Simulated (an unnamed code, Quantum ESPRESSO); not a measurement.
# ScC (Fm-3m): zone-centre phonons

Aim: the zone-centre modes of ScC (Fm-3m).

Calculated with Quantum ESPRESSO 7.5; DFT LDA, scalar-relativistic, plane waves, PseudoDojo norm-conserving pseudopotentials.

## Step 1: Starting point

Symmetry: Fm-3m, No. 225, cubic system. The conventional cell has a = 4.686 Å, b = 4.686 Å, c = 4.686 Å, α = 90.00°, β = 90.00°, γ = 90.00°. Nearest to Sc lie 6 C at 2.34 Å. Nearest to C lie 6 Sc at 2.34 Å. Farther neighbours are not listed.

## Step 2: A probe with smearing

A cheap run with smearing and empty bands tells whether the crystal has a gap, which decides between fixed occupations and smearing later on.

probe.in reads:

```
&control
   calculation = 'scf'
   prefix = 'x'
   outdir = './tmp'
   pseudo_dir = './pseudo'
   tprnfor = .true.
   tstress = .true.
   verbosity = 'high'
/
&system
   ibrav = 2
   celldm(1) = 8.85477663
   nat = 2
   ntyp = 2
   ecutwfc = 82.0
   occupations = 'smearing'
   smearing = 'gaussian'
   degauss = 0.01
/
&electrons
   conv_thr = 1.0d-07
   mixing_beta = 0.7
   electron_maxstep = 100
/
ATOMIC_SPECIES
 Sc     44.9559  Sc.upf
 C      12.0110  C.upf
ATOMIC_POSITIONS crystal
 Sc     0.000000000   0.000000000   0.000000000
 C      0.500000000   0.500000000   0.500000000
K_POINTS automatic
 6 6 6 0 0 0
```

Command:

```bash
$ OMP_NUM_THREADS=1 mpirun -n 4 pw.x -nk 4 -in probe.in > probe.out
```

The program printed:

```text
[banners, grids, parts of the stress and lines that vanish by symmetry left out]
Program PWSCF v.7.5
     bravais-lattice index     =            2
     lattice parameter (alat)  =       8.8548  a.u.
[...]
kinetic-energy cutoff     =      82.0000  Ry
     charge density cutoff     =     328.0000  Ry
     scf convergence threshold =      1.0E-07
[...]
Exchange-correlation= SLA  PW   NOGX NOGC
                           (   1   4   0   0   0   0   0)
[...]
48 Sym. Ops., with inversion, found
[...]
(     0          1          0      )
                  (     0          0          1      )
[...]
(  0.0000000  1.0000000  0.0000000 )
                  (  0.0000000  0.0000000  1.0000000 )
[...]
(     1          0         -1      )
                  (     0          0         -1      )
[...]
(  0.0000000 -1.0000000  0.0000000 )
[...]
(     0          1         -1      )
                  (     0          1          0      )
[...]
( -1.0000000  0.0000000  0.0000000 )
                  (  0.0000000  1.0000000  0.0000000 )
[...]
number of k points=    16  Gaussian smearing, width (Ry)=  0.0100
[...]
End of self-consistent calculation
[...]
the Fermi energy is    10.1152 ev
!    total energy              =    -108.82480452 Ry
[...]
convergence has been achieved in  10 iterations
[...]
atom    1 type  1   force =    -0.00000000    0.00000000   -0.00000000
     atom    2 type  2   force =    -0.00000000   -0.00000000    0.00000000
[...]
Total force =     0.000000     Total SCF correction =     0.000000
[...]
total   stress  (Ry/bohr**3)                   (kbar)     P=      -97.45
[...]
XML data file, charge density, pseudopotentials, collected wavefunctions

   JOB DONE.
```

Wall time 2.6 s (4 MPI ranks of Arm Neoverse V2, shared host).

Read from the output:

| Property | Result |
| --- | --- |
| volume per atom | 12.86 Å³ |
| pressure | -9.745 GPa |
| gap on the k-mesh | 0 eV |

No gap opens on this mesh, so smearing is kept; the start stands at -9.7 GPa.

## Step 3: Relaxation

Frequencies change by per cents with a per cent of volume, so the structure is first brought to rest at this level of theory.

relax.in reads:

```
&control
   calculation = 'vc-relax'
   prefix = 'x'
   outdir = './tmp'
   pseudo_dir = './pseudo'
   tprnfor = .true.
   tstress = .true.
   forc_conv_thr = 2.0d-05
   etot_conv_thr = 1.0d-07
   nstep = 40
/
&system
   ibrav = 2
   celldm(1) = 8.85477663
   nat = 2
   ntyp = 2
   ecutwfc = 82.0
   occupations = 'smearing'
   smearing = 'mv'
   degauss = 0.02
/
&electrons
   conv_thr = 1.0d-11
   mixing_beta = 0.7
   electron_maxstep = 100
/
&ions
/
&cell
   press_conv_thr = 0.1
/
ATOMIC_SPECIES
 Sc     44.9559  Sc.upf
 C      12.0110  C.upf
ATOMIC_POSITIONS crystal
 Sc     0.000000000   0.000000000   0.000000000
 C      0.500000000   0.500000000   0.500000000
K_POINTS automatic
 12 12 12 0 0 0
```

Command:

```bash
$ OMP_NUM_THREADS=1 mpirun -n 4 pw.x -nk 4 -in relax.in > relax.out
```

The program printed:

```text
[banners, grids, parts of the stress and lines that vanish by symmetry left out]
[banner, memory and clock lines left out]
Program PWSCF v.7.5

[...]
kinetic-energy cutoff     =      82.0000  Ry
     charge density cutoff     =     328.0000  Ry
     scf convergence threshold =      1.0E-11
[...]
energy convergence thresh.=      1.0E-07
     force convergence thresh. =      2.0E-05
     press convergence thresh. =      1.0E-01
     Exchange-correlation= SLA  PW   NOGX NOGC
                           (   1   4   0   0   0   0   0)
[...]
48 Sym. Ops., with inversion, found
[...]
number of k points=    72  Marzari-Vanderbilt smearing, width (Ry)=  0.0200
[...]
End of self-consistent calculation
[...]
the Fermi energy is    10.0703 ev
!    total energy              =    -108.82201821 Ry
[...]
convergence has been achieved in  15 iterations
[...]
atom    1 type  1   force =     0.00000000    0.00000000    0.00000000
     atom    2 type  2   force =     0.00000000    0.00000000    0.00000000
     Total force =     0.000000     Total SCF correction =     0.000000
[...]
total   stress  (Ry/bohr**3)                   (kbar)     P=      -95.22
[...]
number of bfgs steps    =   0
[...]
CELL_PARAMETERS (alat=  8.85477663)
[...]
ATOMIC_POSITIONS (crystal)
Sc              -0.0000000000        0.0000000000       -0.0000000000
C                0.5000000000        0.5000000000        0.5000000000
[...]
New effective cutoffs (rho, wfc):  338.65   84.72
[...]
End of self-consistent calculation
[...]
the Fermi energy is    10.7062 ev
!    total energy              =    -108.82537735 Ry
[...]
convergence has been achieved in   8 iterations
[...]
atom    1 type  1   force =    -0.00000000    0.00000000   -0.00000000
     atom    2 type  2   force =     0.00000000   -0.00000000    0.00000000
     Total force =     0.000000     Total SCF correction =     0.000000
[...]
total   stress  (Ry/bohr**3)                   (kbar)     P=      -20.93
[...]
number of bfgs steps    =   1
[...]
CELL_PARAMETERS (alat=  8.85477663)
[...]
ATOMIC_POSITIONS (crystal)
Sc              -0.0000000000       -0.0000000000        0.0000000000
C                0.5000000000        0.5000000000        0.5000000000
[...]
New effective cutoffs (rho, wfc):  341.68   85.48
[...]
End of self-consistent calculation
[...]
the Fermi energy is    10.8844 ev
!    total energy              =    -108.82552029 Ry
[...]
convergence has been achieved in   8 iterations
[...]
atom    1 type  1   force =     0.00000000    0.00000000   -0.00000000
     atom    2 type  2   force =    -0.00000000   -0.00000000    0.00000000
     Total force =     0.000000     Total SCF correction =     0.000000
[...]
total   stress  (Ry/bohr**3)                   (kbar)     P=        2.01
[...]
number of bfgs steps    =   2
[...]
CELL_PARAMETERS (alat=  8.85477663)
[...]
ATOMIC_POSITIONS (crystal)
[...]
New effective cutoffs (rho, wfc):  341.42   85.41
[...]
End of self-consistent calculation
[...]
the Fermi energy is    10.8688 ev
!    total energy              =    -108.82552157 Ry
[...]
convergence has been achieved in   6 iterations
[...]
atom    1 type  1   force =     0.00000000    0.00000000    0.00000000
     atom    2 type  2   force =     0.00000000    0.00000000    0.00000000
     Total force =     0.000000     Total SCF correction =     0.000000
[...]
total   stress  (Ry/bohr**3)                   (kbar)     P=       -0.04
[...]
number of bfgs steps    =   3
[...]
small trust_radius: resetting bfgs history
[...]
CELL_PARAMETERS (alat=  8.85477663)
[...]
ATOMIC_POSITIONS (crystal)
[...]
New effective cutoffs (rho, wfc):  341.42   85.41
[...]
End of self-consistent calculation
[...]
the Fermi energy is    10.8690 ev
!    total energy              =    -108.82552157 Ry
[...]
convergence has been achieved in   4 iterations
[...]
atom    1 type  1   force =     0.00000000    0.00000000   -0.00000000
     atom    2 type  2   force =     0.00000000   -0.00000000    0.00000000
     Total force =     0.000000     Total SCF correction =     0.000000
[...]
total   stress  (Ry/bohr**3)                   (kbar)     P=       -0.00
[...]
bfgs converged in   5 scf cycles and   4 bfgs steps
[...]
End of BFGS Geometry Optimization
     Final enthalpy           =    -108.8255215654 Ry
     File ./tmp/x.bfgs deleted, as requested
[...]
CELL_PARAMETERS (alat=  8.85477663)
[...]
ATOMIC_POSITIONS (crystal)
Sc              -0.0000000000       -0.0000000000        0.0000000000
C                0.5000000000        0.5000000000        0.5000000000
[...]
Final scf calculation at the relaxed structure.
[...]
kinetic-energy cutoff     =      82.0000  Ry
     charge density cutoff     =     328.0000  Ry
     scf convergence threshold =      1.0E-13
[...]
press convergence thresh. =      1.0E-01
     Exchange-correlation= SLA  PW   NOGX NOGC
                           (   1   4   0   0   0   0   0)
[...]
48 Sym. Ops., with inversion, found
[...]
number of k points=    72  Marzari-Vanderbilt smearing, width (Ry)=  0.0200
[...]
c_bands:  1 eigenvalues not converged
     c_bands:  1 eigenvalues not converged
     c_bands:  1 eigenvalues not converged
     c_bands:  1 eigenvalues not converged
[...]
End of self-consistent calculation
[...]
the Fermi energy is    10.8691 ev
!    total energy              =    -108.82548915 Ry
[...]
convergence has been achieved in  15 iterations
[...]
atom    1 type  1   force =     0.00000000    0.00000000   -0.00000000
     atom    2 type  2   force =     0.00000000    0.00000000    0.00000000
     Total force =     0.000000     Total SCF correction =     0.000000
[...]
total   stress  (Ry/bohr**3)                   (kbar)     P=       -0.40
[...]
XML data file, charge density, pseudopotentials, collected wavefunctions
```

Wall time 45 s (4 MPI ranks); 3 min of CPU time.

Relaxation path:

| step | energy less that of the first step (eV) | largest force (eV/Å) | pressure (GPa) | volume (Å³) |
| --- | --- | --- | --- | --- |
| 1 | 0.0000 | 0.0000 | -9.52 | 25.72 |
| 2 | -0.0457 | 0.0000 | -2.09 | 24.49 |
| 3 | -0.0476 | 0.0000 | 0.20 | 24.17 |
| 4 | -0.0477 | 0.0000 | 0.00 | 24.19 |
| 5 | -0.0477 | 0.0000 | 0.00 | 24.19 |
| 6 | -0.0472 | 0.0000 | -0.04 | 24.19 |

| conventional cell, symmetrised | before | after | change |
| --- | --- | --- | --- |
| a (Å) | 4.686 | 4.591 | -2.0 % |
| b (Å) | 4.686 | 4.591 | -2.0 % |
| c (Å) | 4.686 | 4.591 | -2.0 % |
| volume (Å³/atom) | 12.86 | 12.10 | -5.9 % |

Final coordinates:

```cif
data_structure
_symmetry_space_group_name_H-M 'P 1'
_symmetry_Int_Tables_number 1
_cell_length_a 3.2465
_cell_length_b 3.2465
_cell_length_c 3.2465
_cell_angle_alpha 60.000
_cell_angle_beta 60.000
_cell_angle_gamma 60.000
_cell_volume 24.19
loop_
_atom_site_label
_atom_site_type_symbol
_atom_site_fract_x
_atom_site_fract_y
_atom_site_fract_z
_atom_site_occupancy
Sc1 Sc 0.00000 0.00000 0.00000 1
C2 C 0.50000 0.50000 0.50000 1
```

The last row of the table of steps is pw.x's closing run on a basis chosen anew for the final cell, so its energy can jump.

Numbers from this step:

| Property | Result |
| --- | --- |
| volume per atom | 12.10 Å³ |
| pressure | -0.04 GPa |

The volume changes by -5.9 % from the cell with which this run began.

## Step 4: Self-consistent run for the response

The response is built on this ground state, so it is converged far tighter than an energy would need. Smearing stays on, as the first look found no gap above 0.3 eV.

scf.in reads:

```
&control
   calculation = 'scf'
   prefix = 'x'
   outdir = './tmp'
   pseudo_dir = './pseudo'
   tprnfor = .true.
   tstress = .true.
/
&system
   ibrav = 2
   celldm(1) = 8.67608788
   nat = 2
   ntyp = 2
   ecutwfc = 82.0
   occupations = 'smearing'
   smearing = 'mv'
   degauss = 0.02
/
&electrons
   conv_thr = 1.0d-12
   mixing_beta = 0.7
   electron_maxstep = 100
/
ATOMIC_SPECIES
 Sc     44.9559  Sc.upf
 C      12.0110  C.upf
ATOMIC_POSITIONS crystal
 Sc     0.000000000   0.000000000   0.000000000
 C      0.500000000   0.500000000   0.500000000
K_POINTS automatic
 12 12 12 0 0 0
```

Command:

```bash
$ OMP_NUM_THREADS=1 mpirun -n 4 pw.x -nk 4 -in scf.in > scf.out
```

The program printed:

```text
[banners, grids, parts of the stress and lines that vanish by symmetry left out]
[banner, memory and clock lines left out]
Program PWSCF v.7.5

[...]
kinetic-energy cutoff     =      82.0000  Ry
     charge density cutoff     =     328.0000  Ry
     scf convergence threshold =      1.0E-12
[...]
Exchange-correlation= SLA  PW   NOGX NOGC
                           (   1   4   0   0   0   0   0)
[...]
48 Sym. Ops., with inversion, found
[...]
number of k points=    72  Marzari-Vanderbilt smearing, width (Ry)=  0.0200
[...]
End of self-consistent calculation
[...]
the Fermi energy is    10.8691 ev
!    total energy              =    -108.82548915 Ry
[...]
convergence has been achieved in  16 iterations
[...]
atom    1 type  1   force =    -0.00000000   -0.00000000    0.00000000
     atom    2 type  2   force =     0.00000000    0.00000000    0.00000000
     Total force =     0.000000     Total SCF correction =     0.000000
[...]
total   stress  (Ry/bohr**3)                   (kbar)     P=       -0.40
[...]
XML data file, charge density, pseudopotentials, collected wavefunctions
```

It took 11 s on 4 MPI ranks; 42 s of CPU time.

The cell stands at -0.04 GPa, close enough for phonons.

## Step 5: Zone-centre response

At q = 0 one unit cell holds all displacements; symmetry groups them into irreducible representations that are solved one by one. With smeared occupations no response to a homogeneous field can be asked.

ph.in reads:

```
phonons
&inputph
   prefix = 'x'
   outdir = './tmp'
   fildyn = 'g.dyn'
   tr2_ph = 1.0d-18
   alpha_mix(1) = 0.4
   nmix_ph = 8
/
0.000000000 0.000000000 0.000000000
```

Command:

```bash
$ OMP_NUM_THREADS=1 mpirun -n 4 ph.x -nk 4 -in ph.in > ph.out
```

The program printed:

```text
[banners, grids, parts of the stress and lines that vanish by symmetry left out]
[banner, memory and clock lines left out]
Program PHONON v.7.5

     ./tmp/x.save/

     IMPORTANT: XC functional enforced from input :
     Exchange-correlation= PW
                           (   1   4   0   0   0   0   0)
     Any further DFT definition will be discarded
     Please, verify this is what you really want

     G-vector sticks info

     Reading collected, re-writing distributed wavefunctions in ./tmp/

     Number and degeneracy of irreps per q-point
       N         xq(1)         xq(2)         xq(3)   N irreps
       1   0.000000000   0.000000000   0.000000000       2
        3   3

     Calculation of q =    0.0000000   0.0000000   0.0000000

     phonons

     bravais-lattice index     =            2
     lattice parameter (alat)  =       8.6761  a.u.
     unit-cell volume          =     163.2720 (a.u.)^3
     number of atoms/cell      =            2
     number of atomic types    =            2
     kinetic-energy cut-off    =      82.0000  Ry
     charge density cut-off    =     328.0000  Ry
     convergence threshold     =      1.0E-18
     beta                      =       0.4000
     number of iterations used =            8
     Exchange-correlation= PW
                           (   1   4   0   0   0   0   0)

     celldm(1)=    8.67609  celldm(2)=    0.00000  celldm(3)=    0.00000
     celldm(4)=    0.00000  celldm(5)=    0.00000  celldm(6)=    0.00000

     crystal axes: (cart. coord. in units of alat)
               a(1) = ( -0.5000  0.0000  0.5000 )
               a(2) = (  0.0000  0.5000  0.5000 )
               a(3) = ( -0.5000  0.5000  0.0000 )

     reciprocal axes: (cart. coord. in units 2 pi/alat)
               b(1) = ( -1.0000 -1.0000  1.0000 )
               b(2) = (  1.0000  1.0000  1.0000 )
               b(3) = ( -1.0000  1.0000 -1.0000 )

     Atoms inside the unit cell:

     Cartesian axes

     site n.  atom      mass           positions (alat units)
        1  Sc     44.9559   tau(    1) = (    0.00000    0.00000    0.00000  )
        2  C      12.0110   tau(    2) = (   -0.50000    0.50000    0.50000  )

     Computing dynamical matrix for
                    q = (   0.0000000   0.0000000   0.0000000 )

     49 Sym.Ops. (with q -> -q+G )

     G cutoff =  625.4059  (  16361 G-vectors)     FFT grid: ( 36, 36, 36)

     number of k points=    72  Marzari-Vanderbilt smearing, width (Ry)=  0.0200
                       cart. coord. in units 2pi/alat
        k(    1) = (   0.0000000   0.0000000   0.0000000), wk =   0.0011574
        k(    2) = (  -0.0833333   0.0833333  -0.0833333), wk =   0.0092593
        k(    3) = (  -0.1666667   0.1666667  -0.1666667), wk =   0.0092593
        [... further k-points left out ...]

     PseudoPot. # 1 for Sc read from file:
     ./pseudo/Sc.upf
     Pseudo is Norm-conserving + core correction, Zval = 11.0
     Using radial grid of 1622 points,  6 beta functions with:
                l(1) =   0
                l(2) =   0
                l(3) =   1
                l(4) =   1
                l(5) =   2
                l(6) =   2

     PseudoPot. # 2 for C  read from file:
     ./pseudo/C.upf
     Pseudo is Norm-conserving + core correction, Zval =  4.0
     Using radial grid of 1234 points,  4 beta functions with:
                l(1) =   0
                l(2) =   0
                l(3) =   1
                l(4) =   1

     Mode symmetry, O_h (m-3m)  point group:

     Atomic displacements:
     There are    2 irreducible representations

     Representation     1      3 modes -  To be done

     Representation     2      3 modes -  To be done

     Alpha used in Ewald sum =   2.8000

     Representation #   1 modes #   1   2   3

     Self-consistent Calculation
      thresh= 1.000E-02 alpha_mix =  0.400 |ddv_scf|^2 =  1.995E-07
      thresh= 4.466E-05 alpha_mix =  0.400 |ddv_scf|^2 =  2.143E-08
      thresh= 1.464E-05 alpha_mix =  0.400 |ddv_scf|^2 =  3.513E-10
      thresh= 1.874E-06 alpha_mix =  0.400 |ddv_scf|^2 =  2.760E-11
      thresh= 5.254E-07 alpha_mix =  0.400 |ddv_scf|^2 =  1.379E-13
      thresh= 3.714E-08 alpha_mix =  0.400 |ddv_scf|^2 =  3.120E-14
      thresh= 1.766E-08 alpha_mix =  0.400 |ddv_scf|^2 =  8.668E-17
      thresh= 9.310E-10 alpha_mix =  0.400 |ddv_scf|^2 =  1.085E-18
      thresh= 1.042E-10 alpha_mix =  0.400 |ddv_scf|^2 =  5.250E-20

     End of self-consistent calculation

     Convergence has been achieved

     Representation #   2 modes #   4   5   6

     Self-consistent Calculation
      thresh= 1.000E-02 alpha_mix =  0.400 |ddv_scf|^2 =  2.974E-06
      thresh= 1.725E-04 alpha_mix =  0.400 |ddv_scf|^2 =  1.665E-07
      thresh= 4.080E-05 alpha_mix =  0.400 |ddv_scf|^2 =  4.339E-09
      thresh= 6.587E-06 alpha_mix =  0.400 |ddv_scf|^2 =  3.161E-11
      thresh= 5.623E-07 alpha_mix =  0.400 |ddv_scf|^2 =  3.528E-12
      thresh= 1.878E-07 alpha_mix =  0.400 |ddv_scf|^2 =  2.683E-13
      thresh= 5.180E-08 alpha_mix =  0.400 |ddv_scf|^2 =  1.754E-16
      thresh= 1.324E-09 alpha_mix =  0.400 |ddv_scf|^2 =  3.478E-17
      thresh= 5.898E-10 alpha_mix =  0.400 |ddv_scf|^2 =  2.464E-20

     End of self-consistent calculation

     Convergence has been achieved

     Number of q in the star =    1
     List of q in the star:
          1   0.000000000   0.000000000   0.000000000

     Diagonalizing the dynamical matrix

     q = (    0.000000000   0.000000000   0.000000000 )

 **************************************************************************
     freq (    1) =      -0.028962 [THz] =      -0.966056 [cm-1]
     freq (    2) =      -0.028962 [THz] =      -0.966056 [cm-1]
     freq (    3) =      -0.028962 [THz] =      -0.966056 [cm-1]
     freq (    4) =      13.573266 [THz] =     452.755406 [cm-1]
     freq (    5) =      13.573266 [THz] =     452.755406 [cm-1]
     freq (    6) =      13.573266 [THz] =     452.755406 [cm-1]
 **************************************************************************

     Mode symmetry, O_h (m-3m)  point group:

     freq (   1-   3) =         -1.0  [cm-1]   --> T_1u G_15  G_4- I
     freq (   4-   6) =        452.8  [cm-1]   --> T_1u G_15  G_4- I
```

Elapsed: 98 s, on 4 MPI ranks.

Read from the output:

```yaml
largest_acoustic_frequency_at_the_zone_centre_before_the_sum_rule: -0.97 cm⁻¹
highest_optical_zone_centre_mode_no_lo_to_term: 452.8 cm⁻¹
lowest_optical_zone_centre_mode: 452.8 cm⁻¹
```

The acoustic modes at Γ come out as far as 1.0 cm⁻¹ from zero, where they should vanish, a small numerical error.

(Part 1 of 2 ends here.)

[Host names and launcher messages were left out of these logs when they were recorded.]

[Logs are printed without paths, hosts, clocks, repeated set-up lines and the standing remarks that a program may print on its own settings, such as how far it seeks lower states.]

[Hosts, paths, dates, database ids (printed as entryN), source tags and the programs' standing remarks are cut or masked in the printed files.]
